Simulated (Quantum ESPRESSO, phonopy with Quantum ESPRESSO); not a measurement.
# Grüneisen parameters and expansion of CaS (Fm-3m), part 7 of 8

Aim: how the vibrations of CaS shift with volume, and the expansion that follows.

Experimental results on record:
- heat capacity C_P per formula unit 47.4 J/mol/K near room temperature (given in “High-Throughput Prediction of Finite-Temperature Properties using the Quasi-Harmonic Approximation”, 2016, arXiv:1603.06924)

Quantum ESPRESSO 7.5; DFT LDA, scalar-relativistic, plane waves, PseudoDojo norm-conserving pseudopotentials.

So far. Step 16 (Phonons, V/V0 0.985): No mode is imaginary beyond numerical noise along the path. The highest zone-centre mode (no LO–TO term) moved by +3.2 % for a volume change of -1.5 %. Step 16 (Phonons, V/V0 0.985): The time given is that of the 2 pw.x runs on displaced cells behind this step.

The database entry behind the starting cell differs from later determinations by our own check (0.1 to 0.3 % short, probably kX units), so it need not match the best structure at ambient conditions.

**17. Ground state at this cell, V/V0 1.03**

A tight ground state at this cell gives the energy of this member; its pressure is the stress at this cutoff, which can carry an offset from the finite basis.

This step: DFT LDA, scalar-relativistic, plane waves, PseudoDojo norm-conserving pseudopotentials (Quantum ESPRESSO 7.5).

System of this step: CaS. It takes space group Fm-3m (No. 225, cubic). The conventional cell has a = 5.617 Å, b = 5.617 Å, c = 5.617 Å, α = 90.00°, β = 90.00°, γ = 90.00°. Nearest to Ca lie 6 S at 2.81 Å. S has 6 Ca at 2.81 Å nearest. Farther neighbours and most contacts between anions are not listed.

The input, scf.in:

```
&control
   calculation = 'scf'
   prefix = 'x'
   outdir = './tmp'
   pseudo_dir = './pseudo'
   tprnfor = .true.
   tstress = .true.
/
&system
   ibrav = 0
   nat = 2
   ntyp = 2
   ecutwfc = 72.0
   occupations = 'fixed'
   nbnd = 10
/
&electrons
   conv_thr = 1.0d-12
   mixing_beta = 0.7
   electron_maxstep = 100
/
ATOMIC_SPECIES
 Ca     40.0780  Ca.upf
 S      32.0600  S.upf
CELL_PARAMETERS angstrom
     0.000000000    2.808647785    2.808647785
     2.808647785    0.000000000    2.808647785
     2.808647785    2.808647785    0.000000000
ATOMIC_POSITIONS crystal
 Ca     0.000000000   0.000000000   0.000000000
 S      0.500000000   0.500000000   0.500000000
K_POINTS automatic
 8 8 8 0 0 0
```

Started as:

```bash
OMP_NUM_THREADS=1 mpirun -n 8 pw.x -nk 8 -in scf.in > scf.out
```

Output:

```text
[banner, memory and clock lines left out]
Program PWSCF v.7.5

     Message from routine setup:
     using ibrav=0 with symmetry is DISCOURAGED, use correct ibrav instead

     G-vector sticks info

     bravais-lattice index     =            0
     lattice parameter (alat)  =       7.5060  a.u.
     unit-cell volume          =     299.0325 (a.u.)^3
     number of atoms/cell      =            2
     number of atomic types    =            2
     number of electrons       =        16.00
[...]
atom    2 type  2   force =     0.00000000    0.00000000   -0.00000000

     Total force =     0.000000     Total SCF correction =     0.000000

     Computing stress (Cartesian axis) and pressure

          total   stress  (Ry/bohr**3)                   (kbar)     P=      -18.83
  -0.00012798  -0.00000000  -0.00000000          -18.83       -0.00       -0.00
  -0.00000000  -0.00012798  -0.00000000           -0.00      -18.83       -0.00
  -0.00000000  -0.00000000  -0.00012798           -0.00       -0.00      -18.83

     XML data file, charge density, pseudopotentials, collected wavefunctions
[key lines of the parts left out:]
!    total energy              =     -99.79944491 Ry
convergence has been achieved in  13 iterations
```

It took 6.3 s on 8 MPI ranks of Arm Neoverse V1, shared host.

The run ends at a pressure of -1.88 GPa.

**18. Born charges and dielectric tensor**

In a polar crystal the Born charges and ε∞ give the long-range dipole term that a finite supercell misses. They are those of this k-mesh and were not tested on a denser one; where the gap is small they converge slowly, and the LO modes with them.

The input, ph.in:

```
phonons
&inputph
   prefix = 'x'
   outdir = './tmp'
   fildyn = 'x.dyn'
   tr2_ph = 1.0d-18
   epsil = .true.
/
0.000000000 0.000000000 0.000000000
```

scf.in is that of step 17.

Started as:

```bash
OMP_NUM_THREADS=1 mpirun -n 8 ph.x -nk 8 -in ph.in > ph.out
```

Output:

```text
[banner, memory and clock lines left out]
Program PHONON v.7.5

     ./tmp/x.save/

     IMPORTANT: XC functional enforced from input :
     Exchange-correlation= PW
                           (   1   4   0   0   0   0   0)
     Any further DFT definition will be discarded
     Please, verify this is what you really want

     G-vector sticks info

     Reading collected, re-writing distributed wavefunctions in ./tmp/

     Number and degeneracy of irreps per q-point
       N         xq(1)         xq(2)         xq(3)   N irreps
[...]
freq (    1) =       0.021548 [THz] =       0.718751 [cm-1]
     freq (    2) =       0.021548 [THz] =       0.718751 [cm-1]
     freq (    3) =       0.021548 [THz] =       0.718751 [cm-1]
     freq (    4) =       6.821626 [THz] =     227.544959 [cm-1]
     freq (    5) =       6.821626 [THz] =     227.544959 [cm-1]
     freq (    6) =       6.821626 [THz] =     227.544959 [cm-1]
 **************************************************************************

     Mode symmetry, O_h (m-3m)  point group:

     freq (   1-   3) =          0.7  [cm-1]   --> T_1u G_15  G_4- I
     freq (   4-   6) =        227.5  [cm-1]   --> T_1u G_15  G_4- I
```

Wall time 82 s (8 MPI ranks).

ε∞:

```
5.33 0.00 0.00
0.00 5.33 0.00
0.00 0.00 5.33
```

The Born charges sum to zero within 0.0034 e; the rest is removed before use. Acoustic frequencies in this log differ from zero by the error of the sum rule, which ph.x does not impose.

**19. Forces on a displaced cell**

One atom (for the harmonic constants) or a pair of atoms (for the cubic ones) is moved by a few hundredths of an ångström; the forces on all atoms give a column of force constants. The threshold is tight because the forces are small.

System of this step: CaS. It takes space group Imm2 (No. 44, orthorhombic). The conventional cell has a = 7.944 Å, b = 11.235 Å, c = 7.944 Å, α = 90.00°, β = 90.00°, γ = 90.00°. Ca has 6 S at 2.79 to 2.82 Å nearest. Nearest to Ca lie 6 S at 2.81 Å. Ca has 6 S at 2.81 Å nearest. Nearest to S lie 6 Ca at 2.81 Å. Farther neighbours and most contacts between anions are not listed.

The input, disp-00001.in:

```
&control
   calculation = 'scf'
   prefix = 'x'
   outdir = './tmp'
   pseudo_dir = './pseudo'
   tprnfor = .true.
   disk_io = 'none'
/
&system
   ibrav = 0
   nat = 16
   ntyp = 2
   ecutwfc = 72.0
   occupations = 'fixed'
   nbnd = 66
/
&electrons
   conv_thr = 1.0d-11
   mixing_beta = 0.7
   electron_maxstep = 100
/
ATOMIC_SPECIES
 Ca     40.0780  Ca.upf
 S      32.0600  S.upf
CELL_PARAMETERS angstrom
     0.000000000    5.617295570    5.617295570
     5.617295570    0.000000000    5.617295570
     5.617295570    5.617295570    0.000000000
ATOMIC_POSITIONS crystal
 Ca     0.002517606   0.000000000   0.000000000
 Ca     0.500000000   0.000000000   0.000000000
 Ca     0.000000000   0.500000000   0.000000000
 Ca     0.500000000   0.500000000   0.000000000
 Ca     0.000000000   0.000000000   0.500000000
 Ca     0.500000000   0.000000000   0.500000000
 Ca     0.000000000   0.500000000   0.500000000
 Ca     0.500000000   0.500000000   0.500000000
 S      0.250000000   0.250000000   0.250000000
 S      0.750000000   0.250000000   0.250000000
 S      0.250000000   0.750000000   0.250000000
 S      0.750000000   0.750000000   0.250000000
 S      0.250000000   0.250000000   0.750000000
 S      0.750000000   0.250000000   0.750000000
 S      0.250000000   0.750000000   0.750000000
 S      0.750000000   0.750000000   0.750000000
K_POINTS automatic
 3 3 3 0 0 0
```

Started as:

```bash
OMP_NUM_THREADS=1 mpirun -n 4 pw.x -nk 4 -in disp-00001.in > disp-00001.out
```

Output:

```text
[banner, memory and clock lines left out]
Program PWSCF v.7.5

     Message from routine setup:
     using ibrav=0 with symmetry is DISCOURAGED, use correct ibrav instead

     G-vector sticks info

     bravais-lattice index     =            0
     lattice parameter (alat)  =      15.0121  a.u.
     unit-cell volume          =    2392.2603 (a.u.)^3
     number of atoms/cell      =           16
     number of atomic types    =            2
     number of electrons       =       128.00
[...]
atom    1 type  1   force =    -0.00000000   -0.00300406   -0.00300406
     atom    2 type  1   force =     0.00000000    0.00085022    0.00085022
     atom    3 type  1   force =     0.00067012   -0.00003000    0.00017995
[...]
atom   15 type  2   force =     0.00000494    0.00012000    0.00012000
     atom   16 type  2   force =     0.00000017   -0.00000613   -0.00000613

     Total force =     0.004943     Total SCF correction =     0.000008
     Message from routine punch:
     Nothing written, as per user request (disk_io='none')
[key lines of the parts left out:]
!    total energy              =    -798.39504515 Ry
convergence has been achieved in  14 iterations
```

Run time: 4 min. Hardware: 4 MPI ranks; 16 min of CPU time.

**20. Phonons, V/V0 1.03**

This step: DFT LDA, scalar-relativistic, plane waves, PseudoDojo norm-conserving pseudopotentials (phonopy with Quantum ESPRESSO 4.10.0 / 7.5).

Elapsed: 4 min, on 8 threads.

Phonopy, LO-TO term from ph.x's tensors. The phonon branches at the labelled points (cm⁻¹):

```csv
point,branch 1,branch 2,branch 3,branch 4,branch 5,branch 6
Γ,0,0,0,227,227,342
halfway,100,100,180,236,236,282
X,122,122,184,234,234,250
halfway,125,141,181,230,236,250
U,134,173,184,221,238,250
jump to K,134,173,184,221,238,250
halfway,115,132,181,200,241,304
Γ,0,0,0,227,227,342
halfway,108,108,158,217,217,325
L,163,163,198,198,263,276
halfway,152,160,210,212,249,252
W,160,160,187,206,246,246
halfway,136,150,178,226,238,250
X,122,122,184,234,234,250
```

The phonon branches as a text plot (rows in cm⁻¹):

```
    335 |**                        *********
    320 |  **                    **         ***
    306 |    *                  *              *
    292 |                                       *
    278 |     **              **                 ***
    263 |                                        *****
    249 |       ** *************                *    ************
    235 | ******************    ******                       ****
    221 |*               *****     **********  *            **
    207 |       ***        *  *****          **** **********
    192 |          **       ****             **  ***     **
    178 |     **     ******     *                          ******
    164 |                  *                *   *************
    150 |    *          *  ***** **            *     ****  ***
    135 |              * **   ***            **              ***
    121 |         *******       *          *                   **
    107 |  **   **               ****       *
     93 |     **                 **
     78 |    *                     **    ***
     64 |  **                      **    **
     50 | *                          *
     36 | *                          *  *
     21 |
      7 |*                            **
         Γ           X  U|K            Γ         L        W     X
```

No mode is imaginary beyond numerical noise along the path. The highest zone-centre mode (no LO–TO term) moved by -6.2 % for a volume change of +3.0 %.

The time given is that of the 2 pw.x runs on displaced cells behind this step.

**21. Self-consistent run, V/V0 0.97**

A tight ground state at this cell gives the energy of this member; its pressure is the stress at this cutoff, which can carry an offset from the finite basis.

This step: DFT LDA, scalar-relativistic, plane waves, PseudoDojo norm-conserving pseudopotentials (Quantum ESPRESSO 7.5).

System of this step: CaS. Symmetry: Fm-3m, No. 225, cubic system. Conventional cell: a = 5.506 Å, b = 5.506 Å, c = 5.506 Å, α = 90.00°, β = 90.00°, γ = 90.00°. Nearest to Ca lie 6 S at 2.75 Å. S has 6 Ca at 2.75 Å nearest. Farther neighbours and most contacts between anions are not listed.

scf.in, as its differences from that of step 18:

```diff
@@ -25,5 +25,5 @@
 CELL_PARAMETERS angstrom
-     0.000000000    2.808647785    2.808647785
-     2.808647785    0.000000000    2.808647785
-     2.808647785    2.808647785    0.000000000
+     0.000000000    2.753016306    2.753016306
+     2.753016306    0.000000000    2.753016306
+     2.753016306    2.753016306    0.000000000
 ATOMIC_POSITIONS crystal
```

Started as:

```bash
OMP_NUM_THREADS=1 mpirun -n 8 pw.x -nk 8 -in scf.in > scf.out
```

Output:

```text
[banner, memory and clock lines left out]
Program PWSCF v.7.5

     Message from routine setup:
     using ibrav=0 with symmetry is DISCOURAGED, use correct ibrav instead

     G-vector sticks info

     bravais-lattice index     =            0
     lattice parameter (alat)  =       7.3574  a.u.
     unit-cell volume          =     281.6132 (a.u.)^3
     number of atoms/cell      =            2
     number of atomic types    =            2
     number of electrons       =        16.00
[...]
atom    2 type  2   force =     0.00000000    0.00000000   -0.00000000

     Total force =     0.000000     Total SCF correction =     0.000000

     Computing stress (Cartesian axis) and pressure

          total   stress  (Ry/bohr**3)                   (kbar)     P=       21.90
   0.00014887   0.00000000  -0.00000000           21.90        0.00       -0.00
   0.00000000   0.00014887   0.00000000            0.00       21.90        0.00
  -0.00000000   0.00000000   0.00014887           -0.00        0.00       21.90

     XML data file, charge density, pseudopotentials, collected wavefunctions
[key lines of the parts left out:]
!    total energy              =     -99.79938340 Ry
convergence has been achieved in  13 iterations
```

It took 4.3 s on 8 MPI ranks; 34 s of CPU time.

The run ends at a pressure of 2.19 GPa.

**22. Zone-centre response**

In a polar crystal the Born charges and ε∞ give the long-range dipole term that a finite supercell misses. They are those of this k-mesh and were not tested on a denser one; where the gap is small they converge slowly, and the LO modes with them.

ph.in is that of step 18.

scf.in is that of step 21.

Started as:

```bash
OMP_NUM_THREADS=1 mpirun -n 8 ph.x -nk 8 -in ph.in > ph.out
```

Output:

```text
[banner, memory and clock lines left out]
Program PHONON v.7.5

     ./tmp/x.save/

     IMPORTANT: XC functional enforced from input :
     Exchange-correlation= PW
                           (   1   4   0   0   0   0   0)
     Any further DFT definition will be discarded
     Please, verify this is what you really want

     G-vector sticks info

     Reading collected, re-writing distributed wavefunctions in ./tmp/

     Number and degeneracy of irreps per q-point
       N         xq(1)         xq(2)         xq(3)   N irreps
[...]
freq (    1) =       0.025424 [THz] =       0.848063 [cm-1]
     freq (    2) =       0.025424 [THz] =       0.848063 [cm-1]
     freq (    3) =       0.025424 [THz] =       0.848063 [cm-1]
     freq (    4) =       7.737416 [THz] =     258.092424 [cm-1]
     freq (    5) =       7.737416 [THz] =     258.092424 [cm-1]
     freq (    6) =       7.737416 [THz] =     258.092424 [cm-1]
 **************************************************************************

     Mode symmetry, O_h (m-3m)  point group:

     freq (   1-   3) =          0.8  [cm-1]   --> T_1u G_15  G_4- I
     freq (   4-   6) =        258.1  [cm-1]   --> T_1u G_15  G_4- I
```

The job ended after 52 s (8 MPI ranks; 6.9 min of CPU time).

ε∞:

```
5.53 0.00 0.00
0.00 5.53 0.00
0.00 0.00 5.53
```

The Born charges sum to zero within 0.0043 e; the rest is removed before use. Acoustic frequencies in this log differ from zero by the error of the sum rule, which ph.x does not impose.

**23. A displaced supercell**

One atom (for the harmonic constants) or a pair of atoms (for the cubic ones) is moved by a few hundredths of an ångström; the forces on all atoms give a column of force constants. The threshold is tight because the forces are small.

System of this step: CaS. It takes space group Imm2 (No. 44, orthorhombic). The conventional cell has a = 7.787 Å, b = 11.012 Å, c = 7.787 Å, α = 90.00°, β = 90.00°, γ = 90.00°. Nearest to Ca lie 6 S at 2.74 to 2.77 Å. Nearest to Ca lie 6 S at 2.75 Å. Ca has 6 S at 2.75 Å nearest. Nearest to S lie 6 Ca at 2.75 Å. Farther neighbours and most contacts between anions are not listed.

disp-00001.in, as its differences from that of step 19:

```diff
@@ -25,7 +25,7 @@
 CELL_PARAMETERS angstrom
-     0.000000000    5.617295570    5.617295570
-     5.617295570    0.000000000    5.617295570
-     5.617295570    5.617295570    0.000000000
+     0.000000000    5.506032611    5.506032611
+     5.506032611    0.000000000    5.506032611
+     5.506032611    5.506032611    0.000000000
 ATOMIC_POSITIONS crystal
- Ca     0.002517606   0.000000000   0.000000000
+ Ca     0.002568480   0.000000000   0.000000000
  Ca     0.500000000   0.000000000   0.000000000
```

Started as:

```bash
OMP_NUM_THREADS=1 mpirun -n 4 pw.x -nk 4 -in disp-00001.in > disp-00001.out
```

Output:

```text
[banner, memory and clock lines left out]
Program PWSCF v.7.5

     Message from routine setup:
     using ibrav=0 with symmetry is DISCOURAGED, use correct ibrav instead

     G-vector sticks info

     bravais-lattice index     =            0
     lattice parameter (alat)  =      14.7147  a.u.
     unit-cell volume          =    2252.9053 (a.u.)^3
     number of atoms/cell      =           16
     number of atomic types    =            2
     number of electrons       =       128.00
[...]
atom    1 type  1   force =    -0.00000000   -0.00367271   -0.00367271
     atom    2 type  1   force =     0.00000000    0.00092389    0.00092389
     atom    3 type  1   force =     0.00070988   -0.00003465    0.00021374
[...]
atom   15 type  2   force =     0.00000694    0.00009860    0.00009860
     atom   16 type  2   force =     0.00000064   -0.00000326   -0.00000326

     Total force =     0.005997     Total SCF correction =     0.000002
     Message from routine punch:
     Nothing written, as per user request (disk_io='none')
[key lines of the parts left out:]
!    total energy              =    -798.39441030 Ry
convergence has been achieved in  14 iterations
```

The job ended after 2.6 min (4 MPI ranks).

**24. Phonons, V/V0 0.97**

This step: DFT LDA, scalar-relativistic, plane waves, PseudoDojo norm-conserving pseudopotentials (phonopy with Quantum ESPRESSO 4.10.0 / 7.5).

Run time: 2.6 min. Hardware: 8 threads.

Phonopy, LO-TO term from ph.x's tensors. The phonon branches at the labelled points (cm⁻¹):

```csv
point,branch 1,branch 2,branch 3,branch 4,branch 5,branch 6
Γ,0,0,0,258,258,364
halfway,100,100,205,267,267,296
X,122,122,186,267,267,285
halfway,128,144,183,263,268,285
U,143,175,192,251,268,284
jump to K,143,175,192,251,268,284
halfway,116,152,198,224,272,323
Γ,0,0,0,258,258,364
halfway,120,120,169,245,245,347
L,184,184,221,221,281,294
halfway,166,171,231,233,274,279
W,162,162,207,227,280,280
halfway,136,158,180,255,272,284
X,122,122,186,267,267,285
```

The phonon branches as a text plot (rows in cm⁻¹):

```
    357 |**                        *********
    342 |  **                    **         ***
    326 |    *                  *              *
    311 |                                       *
    296 |     **              **                 ***
    281 |          *************                 ****************
    266 | ********************  ******          *            ****
    251 |*               ** **     **********                *
    235 |       **         *  ** **          ***     ***** **
    220 |         *         *****               *****  ** *
    205 |     **                *            **          ***
    190 |          *****  *                      ***        * ***
    175 |               *** ****            *   * ******   ***
    159 |    *          *  ***   **            *      ****** *
    144 |              * **     *            **             * *
    129 |            ****     **           *                 ****
    114 |  **   *****           *****       *
     99 |     **                 **        *
     84 |    *                     **    **
     68 |                          **    **
     53 | ***                        *
     38 | *                          *  *
     23 |
      8 |*                            **
         Γ           X  U|K            Γ         L        W     X
```

No mode is imaginary beyond numerical noise along the path. The highest zone-centre mode (no LO–TO term) moved by +6.4 % for a volume change of -3.0 %.

The time given is that of the 2 pw.x runs on displaced cells behind this step.

(Continued in part 8 of 8.)

[Logs are printed without paths, hosts, clocks, repeated set-up lines and the standing remarks that a program may print on its own settings, such as how far it seeks lower states.]

[Hosts, paths, dates, database ids (printed as entryN), source tags and the programs' standing remarks are cut or masked in the printed files.]

[A step with changed settings may run another functional than the one named; its input shows which.]

[Of the runs on displaced cells, only some may be shown.]
